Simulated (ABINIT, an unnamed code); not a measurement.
# Excitons of Li2O (Fm-3m) on ever denser meshes, part 4 of 4

How far does the k mesh set the exciton binding of Li2O (Fm-3m)?

ABINIT 10.8.3.22 (patched build) and the unnamed code; LDA and many-body steps on it, plane waves. Known limits of the many-body steps: not at the basis limit; coarse k mesh; bindings not settled in the k mesh.

So far. Step 13 (Empty states on the mesh, 8×8×8 mesh, 21 bands): On this mesh the gap is 4.879 eV.

## 15. First band above the last

Level of this step: Bethe-Salpeter equation on LDA with a scissors shift, plane waves, norm-conserving pseudopotentials (ABINIT).

Input file run.abi:

```
acell 3*1.0 Angstrom
rprim 
  -0.000000000000 2.305000000000 2.305000000000
  2.305000000000 0.000000000000 2.305000000000
  2.305000000000 2.305000000000 -0.000000000000
ntypat 2
znucl 3 8
natom 3
typat 1 1 2
xred 
  0.250000000000 0.250000000000 0.250000000000
  0.750000000000 0.750000000000 0.750000000000
  0.000000000000 0.000000000000 0.000000000000
pp_dirpath "pseudos"
pseudos "Li.upf, O.upf"
ecut 36
ngkpt 4 4 4
nshiftk 1
shiftk 0 0 0
kptopt 1
chksymbreak 0
istwfk *1
occopt 1
irdwfk 1
optdriver 99
bs_calctype 1
mbpt_sciss 2.399 eV
bs_loband 9
nband 8
bs_exchange_term 1
bs_coulomb_term 11
bs_coupling 0
bs_algorithm 1
bs_freq_mesh 0 11 0.1 eV
zcut 0.15 eV
ecuteps 4
ecutwfn 18
inclvkb 2
irdscr 1
indata_prefix "in"
outdata_prefix "out"
tmpdata_prefix "tmp"
```

Command:

```bash
abinit run.abi > log
```

Numbers of over 12 decimals in the logs are rounded to 6 here.

The program printed:

```text
.Version 10.8.3.22 of ABINIT. v10.8.2 released Aug 2026.

 Symmetries : space group Fm -3 m (#225); Bravais cF (face-center cubic)
================================================================================
 Values of the parameters that define the memory need of the present run
     intxc =       0    ionmov =       0      iscf =       7    lmnmax =       5
     lnmax =       5     mgfft =      24  mpssoang =       3    mqgrid =    3001
     natom =       3  nloc_mem =       1    nspden =       1   nspinor =       1
    nsppol =       1      nsym =      48    n1xccc =    2501    ntypat =       2
    occopt =       1   xclevel =       1
-    mband =           8        mffmem =           1         mkmem =           8
       mpw =         620          nfft =       13824          nkpt =           8
================================================================================
  Rough estimation (10% accuracy) of disk space for files :
================================================================================

--------------------------------------------------------------------------------
------------- Echo of variables that govern the present computation ------------
--------------------------------------------------------------------------------
 -outvars: echo values of preprocessed input variables --------
            acell      1.8897261259E+00  1.8897261259E+00  1.8897261259E+00 Bohr

     bs_algorithm           1
     bs_freq_mesh      0.00000000E+00  4.04242544E-01  3.67493222E-03 Hartree
        bs_loband           9
      chksymbreak           0
             ecut      1.80000000E+01 Hartree
          ecuteps      4.00000000E+00 Hartree
          ecutwfn      1.80000000E+01 Hartree
-          fftalg         112
           irdscr           1
[...]
8)    -2.50000000E-01  5.00000000E-01  2.50000000E-01       0.09375

 Together with 48 symmetry operations and time-reversal symmetry
 yields    64 points in the full Brillouin Zone.

 vcoul_init : cutoff-mode = AUXILIARY_FUNCTION
 q-points for optical limit:   1
     1)      0.000010    0.000020    0.000030
 setmesh: FFT mesh size selected  =    18x   18x   18
          total number of points  =         5832

 ==== Fundamental parameters for the solution of the Bethe-Salpeter equation: ====
 Algorithm: Direct diagonalization.
 Dimension of the v, W matrices,  npweps  = 59
 Cutoff for the wavefunctions,    npwwfn  = 609
 Number of k-points in the IBZ,   nkibz   = 8
 Highest empty band included,     nband   = 8
 === Spin UP ===
 Number of resonant transitions          0
 Lowest occupied state                   9
 Highest occupied state                  6
 Lowest unoccupied state                 7
 Highest unoccupied state                8
 Minimum frequency [eV]           Emin    =   0.00
 Maximum frequency [eV]           Emax    =  11.00
 Frequency step [eV]              dE      =   0.10
 Lorentzian broadening [eV]       eta     =   0.15
 RPA L0 with KS energies and KS wavefunctions
 Scissors operator energy [eV] =          2.40
 Local fields effects (v term) included
 Excitonic effects (W term) included
 Full W_GG' included
 W is read from an external SCR file
 Resonant-only calculation (Hermitian case)

 Calculating epsilon_Macro(q-->0,w), along the following directions:
 q = (  0.800496  0.000000  0.000000) [r.l.u.]
 q = (  0.000000  0.800496  0.000000) [r.l.u.]
 q = (  0.000000  0.000000  0.800496) [r.l.u.]
 q = (  0.000000  0.693250  0.693250) [r.l.u.]
 q = (  0.693250  0.000000  0.693250) [r.l.u.]
 q = (  0.693250  0.693250  0.000000) [r.l.u.]
 Number of electrons calculated from density =   11.9847; Expected =   12.0000
 average of density, n =  0.072508
 r_s =    1.4877
 omega_plasma =   25.9746 [eV]

. Writing resonant excitonic Hamiltonian on file out_BSR; file size=   0.00 [Gb].

--- !ERROR
message: |
    Wrong number of transitions: my_hsize= 0

--- from the log ---
Wrong number of transitions: my_hsize= 0
```

The run stopped with an error.

The program's words: Wrong number of transitions: my_hsize= 0

The fault put into this input: a window without a filled band.

## 16. The runs together

```
                                   run   mesh  transitions  broadening (eV)  direct gap (eV)  lowest state (eV)  binding (eV)  mesh cell's term (eV)  tallest peak (eV)  height
                              excitons  4×4×4          384             0.15            7.705              6.380         1.325                  1.243               7.30    9.15
            triplet (no exchange term)  4×4×4          384             0.15            7.705              6.304         1.401                  1.243                  -       -
                   beyond Tamm-Dancoff  4×4×4          384             0.15            7.705              6.380         1.325                  1.243               7.30    9.03
RPA with local fields (no direct term)  4×4×4          384             0.15            7.705                  -             -                      -              10.30    8.13
                       model screening  4×4×4          384             0.15            7.705                  -             -                  1.203               7.40    9.80
        denser, shifted k mesh (6×6×6)  6×6×6         1296             0.15            7.768                  -             -                  0.802               6.70    8.01
        denser, shifted k mesh (8×8×8)  8×8×8         3072             0.15            7.741                  -             -                  0.602               6.80    9.73
```

## 17. Outcome

| Item | Value |
| --- | --- |
| excitons | lowest state 6.380 eV (not settled in the k mesh) |
| triplet (no exchange term) | lowest state 6.304 eV (not settled in the k mesh) |
| beyond Tamm-Dancoff | lowest state 6.380 eV (not settled in the k mesh) |
| RPA with local fields (no direct term) | tallest peak 10.3 eV |
| model screening | tallest peak 7.4 eV |
| denser, shifted k mesh (6×6×6) | tallest peak 6.7 eV |
| denser, shifted k mesh (8×8×8) | tallest peak 6.8 eV |

On the 4×4×4 mesh the lowest exciton lies at 6.380 eV, 1.325 eV below the direct gap; one cell of the mesh carries a screened Coulomb term of 1.24 eV, so this binding is not shown settled. Triplet (no exchange term), against «excitons (4×4×4)»: the lowest state moves by −0.076 eV (keys changed: bs_exchange_term and bs_freq_mesh). Triplets are dark. Beyond Tamm-Dancoff, against «excitons (4×4×4)»: the lowest state stays within 0.01 eV (keys changed: bs_coupling and bs_freq_mesh). RPA with local fields (no direct term), against «excitons (4×4×4)»: the tallest peak goes from 7.30 eV to 10.30 eV (keys changed: bs_coulomb_term, bs_algorithm, bs_haydock_niter and bs_haydock_tol). Model screening, against «excitons (4×4×4)»: the tallest peak goes from 7.30 eV to 7.40 eV (keys changed: bs_coulomb_term, bs_algorithm, irdscr, mdf_epsinf, irdden, bs_haydock_niter and bs_haydock_tol). Denser, shifted k mesh (6×6×6), against «model screening (4×4×4)»: the tallest peak goes from 7.40 eV to 6.70 eV (keys changed: ngkpt, shiftk, kptopt and ecuteps). Denser, shifted k mesh (8×8×8), against «denser, shifted k mesh (6×6×6)»: the tallest peak goes from 6.70 eV to 6.80 eV (keys changed: ngkpt). For «beyond Tamm-Dancoff» the program prints the energy to 0.01 eV alone, so further digits and smaller shifts mean nothing. A rigid shift treats all transitions alike. In the G0W0 table the openings from the upper filled bands to the empty bands at the same k run from +2.38 to +3.60 eV (median +3.21), where the shift is +2.40 eV, so peaks stand off by such differences. Lines within a few meV of each other can be one level split by numerical noise, or distinct levels. Screening is static and electronic alone, and only transitions inside the band window count. The 4×4×4 mesh is coarse for this cell, which bears on the long-range parts of exchange and screening.

[Paths, hosts, dates, memory and timing lines, banners, echoed tables and standing remarks are left out of the program output.]

[Logs are printed without paths, hosts, clocks, repeated set-up lines and the standing remarks that a program may print on its own settings, such as how far it seeks lower states.]

[Runs of the session that timed out or met a known fault of the program may be left out.]

[Hosts, paths, dates, database ids (printed as entryN), source tags and the programs' standing remarks are cut or masked in the printed files.]

[G0W0 gaps are taken among the corrected bands and points alone; a level outside them can change the order at an edge.]

[Where the unnamed code stands beside ABINIT at settings called matched, ABINIT's density can come from a denser mesh and the files from another edition; pairs whose starting gaps differed by over 0.03 eV were left out, so agreement reads better than it is.]
